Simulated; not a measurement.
## Magnetic state of CoTe2 (Mattagamite) from several starts

Does CoTe2 (Mattagamite) prefer parallel or opposed moments?

Main program and level: unnamed code; PBEsol with U = 3.5 eV on Co d; plane-wave spin-polarised DFT, collinear, default PAW files, self-consistent single point.

The database entry behind the starting cell is an old determination (1938), so it need not match the best structure at ambient conditions.

### 1. Starting point

Symmetry: Pnnm, No. 58, orthorhombic system. Conventional cell: a = 5.301 Å, b = 6.298 Å, c = 3.882 Å, α = 90.00°, β = 90.00°, γ = 90.00°. Co has 6 Te at 2.55 to 2.60 Å nearest. Nearest to Te lie 3 Co at 2.55 to 2.60 Å and 1 Te at 2.92 Å. Farther neighbours and most contacts between anions are not listed.

### 2. Order 1, typed as ferro ++

The first start has every moment pointing the same way.

The input, input.yaml:

```yaml
crystal:
  lattice:
    - [5.301, 0.0, 0.0]
    - [0.0, 6.298, 0.0]
    - [0.0, 0.0, 3.882]
  atoms:
    - { symbol: Co, position: [0.0, 0.0, 0.0], spin: 3.0 }
    - { symbol: Co, position: [0.5, 0.5, 0.5], spin: 3.0 }
    - { symbol: Te, position: [0.22, 0.36, 0.0] }
    - { symbol: Te, position: [0.28, 0.86, 0.5] }
    - { symbol: Te, position: [0.78, 0.64, 0.0] }
    - { symbol: Te, position: [0.72, 0.14, 0.5] }
magnetization:
  spin_polarized: true
kpoints:
  mp_grid: { grid: [4, 4, 6] }
hamiltonian:
  xc: pbesol
  hubbard:
    sites: [{ species: Co, l: d, u_eff: 3.5 }]
    projectors: ortho-atomic
scf:
  occupations: { method: fermi_dirac, width: 0.05 }
checkpoint:
  write: ground.run
  compress: false
  write_wavefunctions: false
  write_every: 100000
```

Launch:

```sh
> dft run input.yaml --threads 4 --pin off --max-ram 8192MiB --backend cpu --events-out ev --progress --plain --runs-dir out
```

Numbers of over 12 decimals in the logs are rounded to 6 here.

Output:

```text
Engine: dft, aarch64-unknown-linux-gnu
Pseudopotentials: kind: paw
Pseudopotential: Co, paw, valence charge 17, recommended cutoff 420 eV (normal), Co.paw
Pseudopotential: Te, paw, valence charge 16, recommended cutoff 420 eV (normal), Te.paw
Functional definition: PBEsol
  exchange = pbesol_x
  correlation = pbesol_c
Crystal: 6 atoms, lattice volume = 129.603 Å³
Basis set: ecut = 420 eV, 2557 PW (Γ)
Bands: 63, of which v1, the nominal top of the filled ones, is band 49 counted from 1 (48 counted from 0)
Symmetry: 8 space group operations
Space group: Pnnm (ITA 58), of the structure as read, at distance tolerance 5.1e-5 Å
Magnetic group: BNS 58.393 (UNI 491), of the structure as read, at distance tolerance 5.1e-5 Å
k-points: 36 of 96
Non-local potential: Co, projectors of the file, l = 0: 3, l = 1: 2, l = 2: 3, l = 3: 1
Non-local potential: Te, projectors of the file, l = 0: 2, l = 1: 2, l = 2: 2, l = 3: 2
PAW form: soft (Blöchl's): semilocal exchange-correlation on the pseudo side does not see the compensation charge
PAW frozen core: Co, regenerated for the run's functional, and the local potential with it (the file was generated under x = pbe(κ = 0.804, μ = 0.219515), c = pbe(β = 0.066725))
PAW frozen core: Te, regenerated for the run's functional, and the local potential with it (the file was generated under x = pbe(κ = 0.804, μ = 0.219515), c = pbe(β = 0.066725))
PAW one-centre angular grid: Co, 590 points (default); XC on 64 Gauss nodes
PAW one-centre angular grid: Te, 590 points (default); XC on 64 Gauss nodes
Initial density: superposition of atomic densities (chi_scale 0.1, normalization cell)
Starting moments: Σ|m| = 6 μB on 2 of 6 sites
Initial wavefunctions: pseudopotential atomic-orbital guess
Functional: x = pbesol(κ = 0.804, μ = 0.123457), c = pbesol(β = 0.046)
SCF iter   1: F=—  HF=-37790.092783 eV  |F-HF|=—  |Δ(HF+E_count)|=         —  Δρ=1.82e-1 (↑2.82e-2 ↓1.82e-1)  dr2=3.97e1  dr2_m=1.20e1  M=1.697 μB ∫|m|=2.235 μB  β_m=0.30  ethr=3.10e-3  ⟨swp⟩=7.1  Hψ=17978  notcnv=0  defer=33
preconditioner: auto → Kerker (q_TF=auto, 2.604 Å⁻¹)  [metal: Δε(μ)=0.025 eV  Ē_g=10.194 eV  σ=0.050 eV  W_gap=0.12  n_scr=42 (ndim 8)  ℏωp=21.1 eV  f_vac=0.000  D(μ)=3.15/eV (n_scr^D=20)]
spin=Collinear: Kerker preconditioning applied to the charge; magnetization (m = ρ↑ − ρ↓) channel mixes plain (no charge-response kernel on spin).
SCF iter   2: F=—  HF=-37788.774284 eV  |F-HF|=—  |Δ(HF+E_count)|=    1.32e0  Δρ=7.10e-2 (↑7.10e-2 ↓2.95e-2)  dr2=3.32e0  dr2_m=1.85e0  M=2.358 μB ∫|m|=3.623 μB  β_m=0.30  ethr=3.10e-3  ⟨swp⟩=3.1  Hψ=9852  notcnv=0  defer=453
SCF iter   3: F=—  HF=-37788.842711 eV  |F-HF|=—  |Δ(HF+E_count)|=   6.84e-2  Δρ=5.18e-2 (↑3.56e-2 ↓5.18e-2)  dr2=3.39e0  dr2_m=1.99e0  M=2.060 μB ∫|m|=3.047 μB  β_m=0.30  ethr=3.10e-3  ⟨swp⟩=2.1  Hψ=6747  notcnv=0  defer=463
SCF iter   4: F=—  HF=-37789.154778 eV  |F-HF|=—  |Δ(HF+E_count)|=   3.12e-1  Δρ=4.75e-2 (↑4.75e-2 ↓3.46e-2)  dr2=8.36e0  dr2_m=1.14e-1  M=2.530 μB ∫|m|=4.016 μB  β_m=1.00  ethr=3.10e-3  ⟨swp⟩=3.1  Hψ=6910  notcnv=0  defer=453
SCF iter   5: F=—  HF=-37788.755229 eV  |F-HF|=—  |Δ(HF+E_count)|=   4.00e-1  Δρ=1.64e-2 (↑1.64e-2 ↓1.63e-2)  dr2=5.67e-2  dr2_m=3.08e-1  M=2.037 μB ∫|m|=3.430 μB  β_m=0.30  ethr=3.10e-3  ⟨swp⟩=2.3  Hψ=5915  notcnv=0  defer=450
SCF iter   6: F=—  HF=-37788.921586 eV  |F-HF|=—  |Δ(HF+E_count)|=   1.66e-1  Δρ=1.29e-2 (↑1.29e-2 ↓1.27e-2)  dr2=1.10e-2  dr2_m=1.93e-1  M=2.028 μB ∫|m|=3.374 μB  β_m=0.30  ethr=5.79e-5  ⟨swp⟩=2.1  Hψ=8728  notcnv=0  defer=450
Mixer restart at iter 6: flushing history
spin-set hold released at iteration 6 (site moments contracting): the magnetisation degrees of freedom join the quasi-Newton model from the next iteration; the mixer history was flushed
SCF iter   7: F=—  HF=-37789.035235 eV  |F-HF|=—  |Δ(HF+E_count)|=   1.14e-1  Δρ=1.36e-2 (↑9.11e-3 ↓1.36e-2)  dr2=1.48e-2  dr2_m=1.51e-1  M=2.022 μB ∫|m|=3.273 μB  β_m=0.65  ethr=1.12e-5  ⟨swp⟩=1.5  Hψ=4792  notcnv=0  defer=450
SCF iter   8: F=—  HF=-37789.282444 eV  |F-HF|=—  |Δ(HF+E_count)|=   2.47e-1  Δρ=1.50e-2 (↑1.50e-2 ↓9.02e-3)  dr2=4.85e-1  dr2_m=1.29e-2  M=2.002 μB ∫|m|=3.139 μB  β_m=0.54  ethr=1.12e-5  ⟨swp⟩=2.8  Hψ=9163  notcnv=0  defer=444
SCF iter   9: F=—  HF=-37789.233505 eV  |F-HF|=—  |Δ(HF+E_count)|=   4.89e-2  Δρ=1.03e-3 (↑1.01e-3 ↓1.03e-3)  dr2=2.28e-3  dr2_m=4.53e-4  M=2.005 μB ∫|m|=3.018 μB  β_m=0.62  ethr=1.12e-5  ⟨swp⟩=2.3  Hψ=9212  notcnv=0  defer=448
[...]
SCF 1 converged in 17 iterations: F = -37789.238352 eV  dr2 = 3.05e-8
  greatest PAW one-centre occupation: 1.003 electrons in one spin orbital (limit 2), on the Co atom at site 1 (counted from 0), in its partial waves of l = 1
Symmetry: 1 space group operations
k-points: 52 of 96 (time reversal used)
[...]
preconditioner: auto → Kerker (q_TF=auto, 2.604 Å⁻¹)  [metal: Δε(μ)=0.014 eV  Ē_g=10.197 eV  σ=0.050 eV  W_gap=0.07  n_scr=42 (ndim 8)  ℏωp=21.1 eV  f_vac=0.000  D(μ)=3.16/eV (n_scr^D=20)]
spin=Collinear: Kerker preconditioning applied to the charge; magnetization (m = ρ↑ − ρ↓) channel mixes plain (no charge-response kernel on spin).
[...]
SCF iter  20: F=—  HF=-37788.973599 eV  |F-HF|=—  |Δ(HF+E_count)|=   3.22e-1  Δρ=6.29e-3 (↑3.35e-3 ↓6.29e-3)  dr2=6.53e-2  dr2_m=9.22e-3  M=-0.268 μB ∫|m|=2.606 μB  β_m=0.57  ethr=5.10e-5  ⟨swp⟩=3.2  Hψ=14213  notcnv=0  defer=540
SCF iter  21: F=—  HF=-37788.974759 eV  |F-HF|=—  |Δ(HF+E_count)|=   1.16e-3  Δρ=3.97e-3 (↑3.97e-3 ↓1.51e-3)  dr2=3.01e-2  dr2_m=2.06e-3  M=-0.215 μB ∫|m|=2.680 μB  β_m=0.52  ethr=5.10e-5  ⟨swp⟩=2.0  Hψ=11498  notcnv=0  defer=540
SCF iter  22: F=—  HF=-37788.974456 eV  |F-HF|=—  |Δ(HF+E_count)|=   3.03e-4  Δρ=2.64e-3 (↑1.26e-3 ↓2.64e-3)  dr2=1.11e-2  dr2_m=2.16e-3  M=-0.207 μB ∫|m|=2.704 μB  β_m=0.60  ethr=3.07e-5  ⟨swp⟩=2.0  Hψ=8201  notcnv=0  defer=540
SCF iter  23: F=—  HF=-37788.975656 eV  |F-HF|=—  |Δ(HF+E_count)|=         —  Δρ=1.19e-3 (↑1.19e-3 ↓9.03e-4)  dr2=1.62e-4  dr2_m=1.27e-3  M=-0.160 μB ∫|m|=2.729 μB  ethr=1.13e-5  ⟨swp⟩=1.7  Hψ=6763  notcnv=0  defer=540
Mixer restart at iter 23: flushing history
SCF iter  24: F=—  HF=-37789.238352 eV  |F-HF|=—  |Δ(HF+E_count)|=         —  Δρ=1.82e-5 (↑1.66e-5 ↓1.82e-5)  dr2=1.26e-6  dr2_m=1.74e-8  M=2.006 μB ∫|m|=3.072 μB  β_m=0.60  ethr=5.33e-9  ⟨swp⟩=4.8  Hψ=19630  notcnv=0  defer=478
SCF iter  25: F=—  HF=-37789.238353 eV  |F-HF|=—  |Δ(HF+E_count)|=   3.12e-7  Δρ=3.41e-5 (↑3.02e-5 ↓3.41e-5)  dr2=3.92e-6  dr2_m=1.55e-8  M=2.006 μB ∫|m|=3.072 μB  β_m=0.42  ethr=1.29e-9  ⟨swp⟩=2.0  Hψ=12678  notcnv=0  defer=478  recentre
SCF iter  26: F=—  HF=-37789.238352 eV  |F-HF|=—  |Δ(HF+E_count)|=   3.07e-7  Δρ=1.26e-5 (↑1.09e-5 ↓1.26e-5)  dr2=5.78e-7  dr2_m=1.01e-8  M=2.006 μB ∫|m|=3.072 μB  β_m=0.55  ethr=1.29e-9  ⟨swp⟩=2.0  Hψ=10876  notcnv=0  defer=478
SCF iter  27: F=—  HF=-37789.238352 eV  |F-HF|=—  |Δ(HF+E_count)|=   7.21e-8  Δρ=9.29e-6 (↑8.24e-6 ↓9.29e-6)  dr2=2.83e-7  dr2_m=2.73e-9  M=2.006 μB ∫|m|=3.072 μB  β_m=0.41  ethr=5.90e-10  ⟨swp⟩=2.0  Hψ=7049  notcnv=0  defer=478
SCF iter  28: F=-37789.238352 eV  HF=-37789.238352 eV  |F-HF|=3.98e-8  |Δ(HF+E_count)|=   7.57e-9  Δρ=4.37e-6 (↑3.32e-6 ↓4.37e-6)  dr2=5.91e-8  dr2_m=1.54e-9  M=2.006 μB ∫|m|=3.072 μB  ethr=1.02e-10  ⟨swp⟩=1.0  Hψ=13619  notcnv=0
SCF 2 converged in 28 iterations: F = -37789.238352 eV  dr2 = 5.91e-8
an SCF from ferromagnetic starting moments (3.00, 3.00, 0.00, 0.00, 0.00, 0.00 Bohr magnetons, atom by atom) closed no lower than the state that the run had reached (+0.00 meV in free energy), which stands; the SCF set out from the atoms and, under a Hubbard term, can stand on another filling of the shells than the run's state, so that by this SCF it is not known whether that order lies lower
SCF converged after 17 iterations
Magnetization: 2.0061 μB (50.0031 up, 47.9969 down)
Absolute magnetization: 3.0803 μB (∫|ρ↑−ρ↓|, with the PAW one-centre terms)
Spin contamination: 0.3835 ħ² per cell (⟨S²⟩ above its minimum at these occupations)
Per-site moments (μB) at R_I (Å): [(1.232455, 1.051724), (1.232455, 1.051724), (-0.056323, 1.051724), (-0.056323, 1.051724), (-0.056323, 1.051724), (-0.056323, 1.051724)]
Free energy (F): -37789.238352 eV
Harris-Foulkes:  -37789.238352 eV  (|F-HF|=2.10e-8)
Internal energy: -37789.222529 eV  (E = F + TS)
E sigma→0 (E₀):  -37789.230440 eV
Entropy (-TS):   -0.015824 eV (-2.637 meV/atom)
Fermi energy:    13.208718 eV
--- Per-component energies (eV) ---
  E_band       = -1467.773734
  E_kinetic    = 1637.229541
  E_local      = -11643.051419  (includes V_loc(G=0)·N_el)
  E_nonlocal   = -300.186370
  E_hartree    = 6102.192081
  E_xc         = -810.367007
  E_vxc        = -827.675400  (∫ρ·V_xc dr)
  E_hubbard    = 3.388232  (on-site DFT+U / exact-exchange correction)
  E_vhub       = -21.426006  (the Hubbard potential's part of the band-sum identity)
  E_paw        = -21317.265287  (= ΣΔE_a)
  E_vpaw       = -2517.031019  (= ΣTr[D̂ρ^β])
  E_aug_tail   = -0.000651  (compensation charges beyond the density's cutoff)
  E_ewald      = -11463.037749
  E_core_change = 1.876099  (= ΣΔE_core)
  E_smearing   = -0.015824  (= −TS)
  E_closure    = -0.000000  (closes the sum)
  Σ components = -37789.238352   (vs F -37789.238352, Δ=0.00e0)
Occupation matrices written to <dir>
```

It took 69 s on 4 threads of Arm Neoverse V2, shared host; peak memory 1.2 GiB.

Site moment by atom:

```
atom  site moment (μB)
 Co1              1.23
 Co2              1.23
 Te3             -0.06
 Te4             -0.06
 Te5             -0.06
 Te6             -0.06
```

The run ends ferromagnetic, with moments up to 1.23 μB.

### 3. Order 2, typed as antiferro q=(1/2,1/2,1/2) +−+−

Wavevectors q are in fractions of the reciprocal vectors of the first cell as typed.

Now an order with opposed moments, at the same cutoff and smearing.

The shells start from the occupation matrices of the lowest run so far, in the hope that the orders share one orbital state.

This order needs a doubled cell of 12 atoms.

The input, input.yaml:

```yaml
crystal:
  lattice:
    - [10.602, 0.0, 0.0]
    - [5.301, 6.298, 0.0]
    - [5.301, 0.0, 3.882]
  atoms:
    - { symbol: Co, position: [0.0, 0.0, 0.0], spin: 3.0 }
    - { symbol: Co, position: [0.5, 0.0, 0.0], spin: -3.0 }
    - { symbol: Co, position: [0.75, 0.5, 0.5], spin: 3.0 }
    - { symbol: Co, position: [0.25, 0.5, 0.5], spin: -3.0 }
    - { symbol: Te, position: [0.93, 0.36, 0.0] }
    - { symbol: Te, position: [0.43, 0.36, 0.0] }
    - { symbol: Te, position: [0.46, 0.86, 0.5] }
    - { symbol: Te, position: [0.96, 0.86, 0.5] }
    - { symbol: Te, position: [0.07, 0.64, 0.0] }
    - { symbol: Te, position: [0.57, 0.64, 0.0] }
    - { symbol: Te, position: [0.04, 0.14, 0.5] }
    - { symbol: Te, position: [0.54, 0.14, 0.5] }
magnetization:
  spin_polarized: true
kpoints:
  mp_grid: { grid: [4, 4, 8] }
hamiltonian:
  xc: pbesol
  hubbard:
    occupation_matrices:
      a0_more:
        matrix:
          - [0.9349, 0.0, 0.0, -0.026, 0.0362]
          - [0.0, 0.9072, 0.0268, 0.0, 0.0]
          - [0.0, 0.0268, 0.9374, 0.0, 0.0]
          - [-0.026, 0.0, 0.0, 0.9354, 0.0236]
          - [0.0362, 0.0, 0.0, 0.0236, 0.9222]
      a0_less:
        matrix:
          - [0.8255, 0.0, 0.0, -0.1352, 0.2077]
          - [0.0, 0.4304, 0.2585, 0.0, 0.0]
          - [0.0, 0.2585, 0.7754, 0.0, 0.0]
          - [-0.1352, 0.0, 0.0, 0.7712, 0.2009]
          - [0.2077, 0.0, 0.0, 0.2009, 0.6184]
      a1_more:
        matrix:
          - [0.9349, 0.0, 0.0, -0.026, -0.0362]
          - [0.0, 0.9072, -0.0268, 0.0, 0.0]
          - [0.0, -0.0268, 0.9374, 0.0, 0.0]
          - [-0.026, 0.0, 0.0, 0.9354, -0.0236]
          - [-0.0362, 0.0, 0.0, -0.0236, 0.9222]
      a1_less:
        matrix:
          - [0.8255, 0.0, 0.0, -0.1352, -0.2077]
          - [0.0, 0.4304, -0.2585, 0.0, 0.0]
          - [0.0, -0.2585, 0.7754, 0.0, 0.0]
          - [-0.1352, 0.0, 0.0, 0.7712, -0.2009]
          - [-0.2077, 0.0, 0.0, -0.2009, 0.6184]
    sites:
      - { site: 0, l: d, u_eff: 3.5, starting_ns: [{ spin: up, occupation_matrix: a0_more }, { spin: down, occupation_matrix: a0_less }] }
      - { site: 1, l: d, u_eff: 3.5, starting_ns: [{ spin: up, occupation_matrix: a0_less }, { spin: down, occupation_matrix: a0_more }] }
      - { site: 2, l: d, u_eff: 3.5, starting_ns: [{ spin: up, occupation_matrix: a1_more }, { spin: down, occupation_matrix: a1_less }] }
      - { site: 3, l: d, u_eff: 3.5, starting_ns: [{ spin: up, occupation_matrix: a1_less }, { spin: down, occupation_matrix: a1_more }] }
    projectors: ortho-atomic
scf:
  occupations: { method: fermi_dirac, width: 0.05 }
  lower_state_search: "off"
checkpoint:
  write: ground.run
  compress: false
  write_wavefunctions: false
  write_every: 100000
```

Output:

```text
[...]
Crystal: 12 atoms, lattice volume = 259.207 Å³
Basis set: ecut = 420 eV, 5085 PW (Γ)
Bands: 125, of which v1, the nominal top of the filled ones, is band 98 counted from 1 (97 counted from 0)
Symmetry: 4 space group operations
[...]
k-points: 33 of 128 (time reversal used)
[...]
Starting moments: Σ|m| = 12 μB on 4 of 12 sites
Starting magnetic order: antiferromagnet; a translation exchanges its spin sublattices: spin-degenerate at every k-point
[...]
SCF iter   1: F=—  HF=-75585.725056 eV  |F-HF|=—  |Δ(HF+E_count)|=         —  Δρ=1.39e-1 (↑1.39e-1 ↓1.39e-1)  dr2=8.75e1  dr2_m=2.77e1  M=0.000 μB ∫|m|=4.145 μB  β_m=0.30  ethr=3.10e-3  ⟨swp⟩=6.0  Hψ=15327  notcnv=0  defer=218
[...]
SCF iter  16: F=-75578.068797 eV  HF=-75578.068797 eV  |F-HF|=4.93e-8  |Δ(HF+E_count)|=   3.18e-7  Δρ=3.29e-6 (↑3.29e-6 ↓3.29e-6)  dr2=8.08e-8  dr2_m=4.37e-9  M=0.000 μB ∫|m|=5.857 μB  ethr=5.10e-11  ⟨swp⟩=3.0  Hψ=8517  notcnv=0
SCF 1 converged in 16 iterations: F = -75578.068797 eV  dr2 = 8.08e-8
[...]
SCF converged after 16 iterations
Magnetization: 0.0000 μB (98.0000 up, 98.0000 down)
Absolute magnetization: 5.8776 μB (∫|ρ↑−ρ↓|, with the PAW one-centre terms)
[...]
Per-site moments (μB) at R_I (Å): [(1.183518, 1.051724), (-1.183518, 1.051724), (1.183518, 1.051724), (-1.183518, 1.051724), (-0.033791, 1.051724), (0.033791, 1.051724), (-0.033791, 1.051724), (0.033791, 1.051724), (-0.033791, 1.051724), (0.033791, 1.051724), (-0.033791, 1.051724), (0.033791, 1.051724)]
Free energy (F): -75578.068797 eV
[...]
Internal energy: -75578.025897 eV  (E = F + TS)
E sigma→0 (E₀):  -75578.047347 eV
Entropy (-TS):   -0.042900 eV (-3.575 meV/atom)
Fermi energy:    13.159999 eV
[...]
--- Specified on-site occupations, and those of the state reported ---
  electrons in the specified blocks: 32.2320 specified, 32.2675 found
  site 3 (l=d) ↑: largest change of an orbital's occupation 0.0227; electrons 3.4209 specified, 3.4478 found; spectral distance 0.0286
[...]
site 2 (l=d) ↓: largest change of an orbital's occupation 0.0227; electrons 3.4209 specified, 3.4478 found; spectral distance 0.0286
[...]
Occupation matrices written to <dir>
```

It took 43 s on 4 threads; peak memory 2 GiB.

Site moment by atom:

```
atom  site moment (μB)
 Co1              1.18
 Co2             -1.18
 Co3              1.18
 Co4             -1.18
 Te5             -0.03
 Te6              0.03
 Te7             -0.03
 Te8              0.03
 Te9             -0.03
Te10              0.03
Te11             -0.03
Te12              0.03
```

The run ends antiferromagnetic, with moments up to 1.18 μB, 34.0 meV an atom above the first run in free energy.

### 4. Order 3, typed as antiferro +−

A self-consistent run from these starting moments shows which magnetic state they lead to.

To compare like with like, the orbital state of the lowest run so far is carried over.

The input, input.yaml:

```yaml
crystal:
  lattice:
    - [5.301, 0.0, 0.0]
    - [0.0, 6.298, 0.0]
    - [0.0, 0.0, 3.882]
  atoms:
    - { symbol: Co, position: [0.0, 0.0, 0.0], spin: 3.0 }
    - { symbol: Co, position: [0.5, 0.5, 0.5], spin: -3.0 }
    - { symbol: Te, position: [0.22, 0.36, 0.0] }
    - { symbol: Te, position: [0.28, 0.86, 0.5] }
    - { symbol: Te, position: [0.78, 0.64, 0.0] }
    - { symbol: Te, position: [0.72, 0.14, 0.5] }
magnetization:
  spin_polarized: true
kpoints:
  mp_grid: { grid: [4, 4, 6] }
hamiltonian:
  xc: pbesol
  hubbard:
    occupation_matrices:
      a0_more:
        matrix:
          - [0.9349, 0.0, 0.0, -0.026, 0.0362]
          - [0.0, 0.9072, 0.0268, 0.0, 0.0]
          - [0.0, 0.0268, 0.9374, 0.0, 0.0]
          - [-0.026, 0.0, 0.0, 0.9354, 0.0236]
          - [0.0362, 0.0, 0.0, 0.0236, 0.9222]
      a0_less:
        matrix:
          - [0.8255, 0.0, 0.0, -0.1352, 0.2077]
          - [0.0, 0.4304, 0.2585, 0.0, 0.0]
          - [0.0, 0.2585, 0.7754, 0.0, 0.0]
          - [-0.1352, 0.0, 0.0, 0.7712, 0.2009]
          - [0.2077, 0.0, 0.0, 0.2009, 0.6184]
      a1_more:
        matrix:
          - [0.9349, 0.0, 0.0, -0.026, -0.0362]
          - [0.0, 0.9072, -0.0268, 0.0, 0.0]
          - [0.0, -0.0268, 0.9374, 0.0, 0.0]
          - [-0.026, 0.0, 0.0, 0.9354, -0.0236]
          - [-0.0362, 0.0, 0.0, -0.0236, 0.9222]
      a1_less:
        matrix:
          - [0.8255, 0.0, 0.0, -0.1352, -0.2077]
          - [0.0, 0.4304, -0.2585, 0.0, 0.0]
          - [0.0, -0.2585, 0.7754, 0.0, 0.0]
          - [-0.1352, 0.0, 0.0, 0.7712, -0.2009]
          - [-0.2077, 0.0, 0.0, -0.2009, 0.6184]
    sites:
      - { site: 0, l: d, u_eff: 3.5, starting_ns: [{ spin: up, occupation_matrix: a0_more }, { spin: down, occupation_matrix: a0_less }] }
      - { site: 1, l: d, u_eff: 3.5, starting_ns: [{ spin: up, occupation_matrix: a1_less }, { spin: down, occupation_matrix: a1_more }] }
    projectors: ortho-atomic
scf:
  occupations: { method: fermi_dirac, width: 0.05 }
  lower_state_search: "off"
checkpoint:
  write: ground.run
  compress: false
  write_wavefunctions: false
  write_every: 100000
```

Output:

```text
[...]
Crystal: 6 atoms, lattice volume = 129.603 Å³
Basis set: ecut = 420 eV, 2557 PW (Γ)
Bands: 63, of which v1, the nominal top of the filled ones, is band 49 counted from 1 (48 counted from 0)
Symmetry: 4 space group operations
[...]
k-points: 40 of 96
[...]
Starting moments: Σ|m| = 6 μB on 2 of 6 sites
[...]
Free energy (F): -37788.978759 eV
[...]
Internal energy: -37788.955310 eV  (E = F + TS)
E sigma→0 (E₀):  -37788.967034 eV
Entropy (-TS):   -0.023449 eV (-3.908 meV/atom)
Fermi energy:    13.255865 eV
[...]
--- Specified on-site occupations, and those of the state reported ---
  electrons in the specified blocks: 16.1160 specified, 16.1406 found
[...]
Occupation matrices written to <dir>
[key lines of the parts left out:]
SCF converged after 19 iterations
Magnetization: -0.0000 μB (49.0000 up, 49.0000 down)
```

Run time: 15 s. Hardware: 4 threads; peak memory 0.88 GiB; 58 s of CPU time.

Site moment by atom:

```
atom  site moment (μB)
 Co1              1.15
 Co2             -1.15
 Te3              0.02
 Te4             -0.02
 Te5              0.02
 Te6             -0.02
```

The run ends antiferromagnetic, with moments up to 1.15 μB, 43.3 meV an atom above the first run in free energy.

[end of part 1 of 2]

[Logs and program files are shortened in this print: banners, set-up blocks, solver, clock and traceback lines can be left out without a mark of their own.]

[Logs are printed without paths, hosts, clocks, repeated set-up lines and the standing remarks that a program may print on its own settings, such as how far it seeks lower states.]

[Hosts, paths, dates, database ids (printed as entryN), source tags and the programs' standing remarks are cut or masked in the printed files.]

[Where a cell is said to come from a database of computed structures, the database is the Materials Project.]
